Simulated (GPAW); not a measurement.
The O K edge of atom 3 in MnH2O2 (Cm), with 1 H at 0.97 Å and 3 Mn at 2.19 Å (distorted tetrahedral, site symmetry m), was computed in 2 ways: full core hole (charged cell) and no core hole. Program and functional: GPAW, LDA + U, Gaussian full width 0.9 eV up to 4 eV, rising linearly to 3.5 eV at 25 eV; cells of 10 and 20 atoms (the run without a hole in the smaller).

Each run is counted from its own lowest empty level or Fermi level and scaled to a mean of 1 over its first 20 eV.

```csv
E (eV),run 1,run 2
-2.0,0.00,0.00
-1.4,0.00,0.00
-0.8,0.00,0.00
-0.2,0.00,0.01
0.4,0.02,0.08
1.0,0.12,0.49
1.6,0.30,0.93
2.2,0.49,0.93
2.8,0.94,1.64
3.4,1.22,1.76
4.0,0.97,2.16
4.6,1.44,2.63
5.2,1.62,2.01
5.8,1.71,1.86
6.4,1.98,1.76
7.0,2.31,1.48
7.6,2.20,1.26
8.2,1.85,1.06
8.8,1.50,0.86
9.4,1.32,0.76
10.0,1.35,0.77
10.6,1.29,0.74
11.2,1.03,0.64
11.8,0.81,0.57
12.4,0.77,0.60
13.0,0.81,0.65
13.6,0.81,0.65
14.2,0.70,0.59
14.8,0.55,0.52
15.4,0.46,0.48
16.0,0.45,0.51
16.6,0.49,0.59
17.2,0.56,0.69
17.8,0.64,0.77
18.4,0.71,0.83
19.0,0.79,0.88
19.6,0.87,0.93
20.2,0.95,0.96
20.8,1.01,0.99
21.4,1.04,1.00
22.0,1.03,0.99
22.6,1.00,0.96
23.2,0.96,0.92
23.8,0.92,0.89
24.4,0.89,0.86
25.0,0.88,0.84
25.6,0.88,0.83
26.2,0.88,0.82
26.8,0.87,0.80
27.4,0.85,0.77
28.0,0.80,0.73
28.6,0.74,0.68
29.2,0.69,0.65
29.8,0.65,0.63
30.4,0.65,0.64
31.0,0.67,0.67
31.6,0.70,0.71
```

Which run is which?

Run 1: no core hole (area from −2 to 6 eV 5.1, main maxima 3.3 eV (1.25), 7.2 eV (2.33), 10.1 eV (1.36) and 21.6 eV (1.04)). Run 2: full core hole (charged cell) (area from −2 to 6 eV 8.5, main maxima 3.1 eV (1.83), 4.5 eV (2.67), 13.3 eV (0.66) and 21.3 eV (1.00)). With each curve scaled to its own mean, the area from −2 to 6 eV with the hole is 8.5 against 5.1, and the centre of weight from −1 to 20 eV moves by -0.8 eV: the hole pulls the absorber's empty states down.

Wall times of the underlying runs (GPAW, LDA+U, spin-polarised, MnH2O2, cutoff 500 eV), all on 4 MPI ranks of Arm Neoverse V2, shared host:

| run | atoms | k-mesh | spectrum's k-mesh | empty bands | core hole | wall time |
| --- | --- | --- | --- | --- | --- | --- |
| SCF | 10 | 3×5×5 | – | – | – | 38 s |
| core-level spectrum | 10 | 3×5×5 | 3×5×5 | 66 | – | 87 s |
| core-level spectrum | 20 | 3×3×2 | 3×3×3 | 128 | FCH | 3.7 min |

[Banner, clock and machine lines of the logs are left out without a mark of their own.]

[Logs are printed without paths, hosts, clocks, repeated set-up lines and the standing remarks that a program may print on its own settings, such as how far it seeks lower states.]

[Hosts, paths, dates, database ids (printed as entryN), source tags and the programs' standing remarks are cut or masked in the printed files.]

[Lists of maxima count a maximum above −3 eV only where it reaches 4 % of the highest in the window and stands out from its surroundings by 2 % of it (1.5 % where it reaches 55 %); shoulders and weaker maxima are passed over, and of the rest the first, up to two pre-edge ones and the few strongest are named.]
